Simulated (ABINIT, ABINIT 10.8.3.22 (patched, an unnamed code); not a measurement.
# BaS (Fm-3m): bands and cutoff in G0W0 with ABINIT

Wanted: a converged G0W0 gap of BaS (Fm-3m), or an estimate of the limit.

Method: LDA and many-body steps on it, plane waves, in ABINIT 10.8.3.22 (patched build).

This is a report of a sequence of runs, with most program output left out.

## 1. The structure

The structure is cubic, space group Fm-3m (No. 225). Conventional cell: a = 6.388 Å, b = 6.388 Å, c = 6.388 Å, α = 90.00°, β = 90.00°, γ = 90.00°. Ba has 6 S at 3.19 Å nearest. S has 6 Ba at 3.19 Å nearest. Farther neighbours and most contacts between anions are not listed.

The cell and positions come from the Crystallography Open Database and are kept as given unless a step says otherwise. Spin-orbit coupling is left out unless a step names it.

## 2. Empty states on the mesh, 4×4×4 mesh, 123 bands

This step: ABINIT 10.8.3.22 (patched build); DFT, LDA, plane waves, norm-conserving pseudopotentials.

The sums over transitions need many empty states on a uniform mesh; this step solves for them.

run.abi

```
acell 3*1.0 Angstrom
rprim 
  0.000000000000 3.193750000000 3.193750000000
  3.193750000000 0.000000000000 3.193750000000
  3.193750000000 3.193750000000 0.000000000000
ntypat 2
znucl 56 16
natom 2
typat 1 2
xred 
  0.000000000000 0.000000000000 0.000000000000
  0.500000000000 0.500000000000 0.500000000000
pp_dirpath "pseudos"
pseudos "Ba.upf, S.upf"
ecut 21
ngkpt 4 4 4
nshiftk 1
shiftk 0 0 0
kptopt 1
chksymbreak 0
iscf -2
irdden 1
istwfk *1
nband 123
nbdbuf 10
tolwfr 1e-09
nstep 60
prtvol 0
indata_prefix "in"
outdata_prefix "out"
tmpdata_prefix "tmp"
```

On the command line:

```console
$ abinit run.abi > log
```

The job ended after 42 s (1 MPI rank of Arm Neoverse V2, shared host; peak memory 0.09 GiB).

This step gave:

```
gap                                                           : 1.948 eV
k of the valence top                                          : 0, 0, 0
k of the conduction bottom                                    : 0.5, 0.5, 0
least direct gap                                              : 2.079 eV
k points computed                                             : 8
lowest point of the top converged band, above the valence top : 70.2808 eV
```

On this mesh the gap is 1.948 eV.

The density comes from a self-consistent run that is not shown.

## 3. Screening, 4×4×4 mesh, 21 bands, screening to 62.6 eV

The RPA dielectric matrix is built and inverted for each q.

This step: RPA screening on LDA, plane waves, norm-conserving pseudopotentials.

run.abi: that of step 2 with these lines changed.

```diff
@@ -20,10 +20,11 @@
 chksymbreak 0
-iscf -2
-irdden 1
 istwfk *1
-nband 123
-nbdbuf 10
-tolwfr 1e-09
-nstep 60
-prtvol 0
+occopt 1
+irdwfk 1
+optdriver 3
+nband 21
+ecuteps 2.3
+inclvkb 2
+awtr 1
+symchi 1
 indata_prefix "in"
```

On the command line:

```console
$ abinit run.abi > log
```

Run time: 4.4 s. Hardware: 1 MPI rank; peak memory 0.11 GiB.

Numbers from this step:

* ε∞ with local fields, on this mesh, along the program's q direction: 5.083
* the same without local fields: 5.962
* plasma frequency: 18.40 eV
* plane waves in the screening matrix: 65

Local fields lower ε∞ by 15 %.

## 4. 21 bands, 62.6 eV

The self-energy is evaluated for the states that the input lists, and the levels follow from it, in one-shot runs by the linearised quasiparticle equation.

This step: G0W0 on LDA, plane waves, norm-conserving pseudopotentials.

run.abi: that of step 3 with these lines changed.

```diff
@@ -23,8 +23,17 @@
 irdwfk 1
-optdriver 3
+optdriver 4
 nband 21
+gwcalctyp 0
+ecutsigx 21
+symsigma 1
+nkptgw 2
+kptgw 
+  0.0000000000 0.0000000000 0.0000000000
+  0.5000000000 0.5000000000 0.0000000000
+bdgw 
+  6 12
+  7 10
 ecuteps 2.3
-inclvkb 2
-awtr 1
-symchi 1
+irdscr 1
+ppmodel 1
 indata_prefix "in"
```

On the command line:

```console
$ abinit run.abi > log
```

Run time: 2.6 s. Hardware: 1 MPI rank; peak memory 0.14 GiB.

Numbers from this step:

```
G0W0 gap on the points computed              : 3.401 eV
starting gap on the mesh                     : 1.948 eV
k of the valence top                         : 0, 0, 0
k of the conduction bottom                   : 0.5, 0.5, 0
Z at the valence top                         : 0.781
Z at the conduction bottom                   : 0.835
least direct G0W0 gap on the computed points : 3.568 eV
```

The gap on the mesh goes from 1.95 eV to 3.40 eV, a correction of +1.45 eV.

## 5. Screening, 4×4×4 mesh, 51 bands, screening to 114.3 eV

This step: RPA screening on LDA, plane waves, norm-conserving pseudopotentials.

run.abi: that of step 4 with these lines changed.

```diff
@@ -23,17 +23,8 @@
 irdwfk 1
-optdriver 4
-nband 21
-gwcalctyp 0
-ecutsigx 21
-symsigma 1
-nkptgw 2
-kptgw 
-  0.0000000000 0.0000000000 0.0000000000
-  0.5000000000 0.5000000000 0.0000000000
-bdgw 
-  6 12
-  7 10
-ecuteps 2.3
-irdscr 1
-ppmodel 1
+optdriver 3
+nband 51
+ecuteps 4.2
+inclvkb 2
+awtr 1
+symchi 1
 indata_prefix "in"
```

On the command line:

```console
$ abinit run.abi > log
```

It took 15 s on 1 MPI rank; peak memory 0.18 GiB.

This step gave:

```
ε∞ with local fields, on this mesh, along the program's q direction : 5.107
the same without local fields                                       : 5.999
plasma frequency                                                    : 18.40 eV
plane waves in the screening matrix                                 : 169
```

## 6. 51 bands, 114.3 eV

This step: G0W0 on LDA, plane waves, norm-conserving pseudopotentials.

run.abi: that of step 5 with these lines changed.

```diff
@@ -23,8 +23,17 @@
 irdwfk 1
-optdriver 3
+optdriver 4
 nband 51
+gwcalctyp 0
+ecutsigx 21
+symsigma 1
+nkptgw 2
+kptgw 
+  0.0000000000 0.0000000000 0.0000000000
+  0.5000000000 0.5000000000 0.0000000000
+bdgw 
+  6 12
+  7 10
 ecuteps 4.2
-inclvkb 2
-awtr 1
-symchi 1
+irdscr 1
+ppmodel 1
 indata_prefix "in"
```

On the command line:

```console
$ abinit run.abi > log
```

The job ended after 8.3 s (1 MPI rank; peak memory 0.19 GiB).

Numbers from this step:

```
G0W0 gap on the points computed              : 3.393 eV
starting gap on the mesh                     : 1.948 eV
k of the valence top                         : 0, 0, 0
k of the conduction bottom                   : 0.5, 0.5, 0
Z at the valence top                         : 0.77
Z at the conduction bottom                   : 0.824
least direct G0W0 gap on the computed points : 3.539 eV
```

Against G0W0 in ABINIT (4×4×4 mesh, 21 bands, screening to 62.6 eV, Godby-Needs plasmon pole), the gap moves by −0.008 eV.

## 7. Screening, 4×4×4 mesh, 113 bands, screening to 176.9 eV

This step: RPA screening on LDA, plane waves, norm-conserving pseudopotentials.

run.abi: that of step 6 with these lines changed.

```diff
@@ -23,17 +23,8 @@
 irdwfk 1
-optdriver 4
-nband 51
-gwcalctyp 0
-ecutsigx 21
-symsigma 1
-nkptgw 2
-kptgw 
-  0.0000000000 0.0000000000 0.0000000000
-  0.5000000000 0.5000000000 0.0000000000
-bdgw 
-  6 12
-  7 10
-ecuteps 4.2
-irdscr 1
-ppmodel 1
+optdriver 3
+nband 113
+ecuteps 6.5
+inclvkb 2
+awtr 1
+symchi 1
 indata_prefix "in"
```

On the command line:

```console
$ abinit run.abi > log
```

The job ended after 63 s (1 MPI rank; peak memory 0.37 GiB).

Numbers from this step:

| Item | Value |
| --- | --- |
| ε∞ with local fields, on this mesh, along the program's q direction | 5.111 |
| the same without local fields | 6.002 |
| plasma frequency | 18.40 eV |
| plane waves in the screening matrix | 331 |

## 8. 113 bands, 176.9 eV

This step: G0W0 on LDA, plane waves, norm-conserving pseudopotentials.

run.abi: that of step 7 with these lines changed.

```diff
@@ -23,8 +23,17 @@
 irdwfk 1
-optdriver 3
+optdriver 4
 nband 113
+gwcalctyp 0
+ecutsigx 21
+symsigma 1
+nkptgw 2
+kptgw 
+  0.0000000000 0.0000000000 0.0000000000
+  0.5000000000 0.5000000000 0.0000000000
+bdgw 
+  6 12
+  7 10
 ecuteps 6.5
-inclvkb 2
-awtr 1
-symchi 1
+irdscr 1
+ppmodel 1
 indata_prefix "in"
```

On the command line:

```console
$ abinit run.abi > log
```

Run time: 52 s. Hardware: 1 MPI rank; peak memory 0.42 GiB.

This step gave:

```yaml
g0w0_gap_on_the_points_computed: 3.535 eV
starting_gap_on_the_mesh: 1.948 eV
k_of_the_valence_top: 0, 0, 0
k_of_the_conduction_bottom: 0.5, 0.5, 0
least_direct_g0w0_gap_on_the_computed_points: 3.678 eV
```

Against G0W0 in ABINIT (4×4×4 mesh, 51 bands, screening to 114.3 eV, Godby-Needs plasmon pole), the gap moves by +0.142 eV.

## 9. The runs together

Times are wall times on 1 MPI rank of Arm Neoverse V2, shared host, good to a factor of about two. A run's time includes the screening step that it read.

| run | mesh | bands | screening cutoff (eV) | DFT gap (eV) | gap on the mesh (eV) | direct (eV) | ε∞ used | time |
| --- | --- | --- | --- | --- | --- | --- | --- | --- |
| 21 bands, 62.6 eV | 4×4×4 | 21 | 62.6 | 1.948 | 3.401 | 3.568 | 5.08 | 7 s |
| 51 bands, 114.3 eV | 4×4×4 | 51 | 114.3 | 1.948 | 3.393 | 3.539 | 5.11 | 23 s |
| 113 bands, 176.9 eV | 4×4×4 | 113 | 176.9 | 1.948 | 3.535 | 3.678 | 5.11 | 1.9 min |

## 10. Results

| Property | Result |
| --- | --- |
| 21 bands, 62.6 eV | 3.401 eV |
| 51 bands, 114.3 eV | 3.393 eV |
| 113 bands, 176.9 eV | 3.535 eV |
| known limits | not at the basis limit; no spin-orbit coupling |

From the first rung to the last the gap moves by +0.13 eV for 16 times the time. The gap turns back along the series, so no limit is drawn from it. In the G0W0 runs levels were corrected at 2 k points alone, so a gap called «on the mesh» is the least over those, and an edge elsewhere would be missed. The many-body steps are scalar-relativistic: spin-orbit coupling is not in them.

[Paths, hosts, dates, memory and timing lines, banners, echoed tables and standing remarks are left out of the program output.]

[Logs are printed without paths, hosts, clocks, repeated set-up lines and the standing remarks that a program may print on its own settings, such as how far it seeks lower states.]

[Runs of the session that timed out or met a known fault of the program may be left out.]

[Hosts, paths, dates, database ids (printed as entryN), source tags and the programs' standing remarks are cut or masked in the printed files.]

[G0W0 gaps are taken among the corrected bands and points alone; a level outside them can change the order at an edge.]

[Where the unnamed code stands beside ABINIT at settings called matched, ABINIT's density can come from a denser mesh and the files from another edition; pairs whose starting gaps differed by over 0.03 eV were left out, so agreement reads better than it is.]
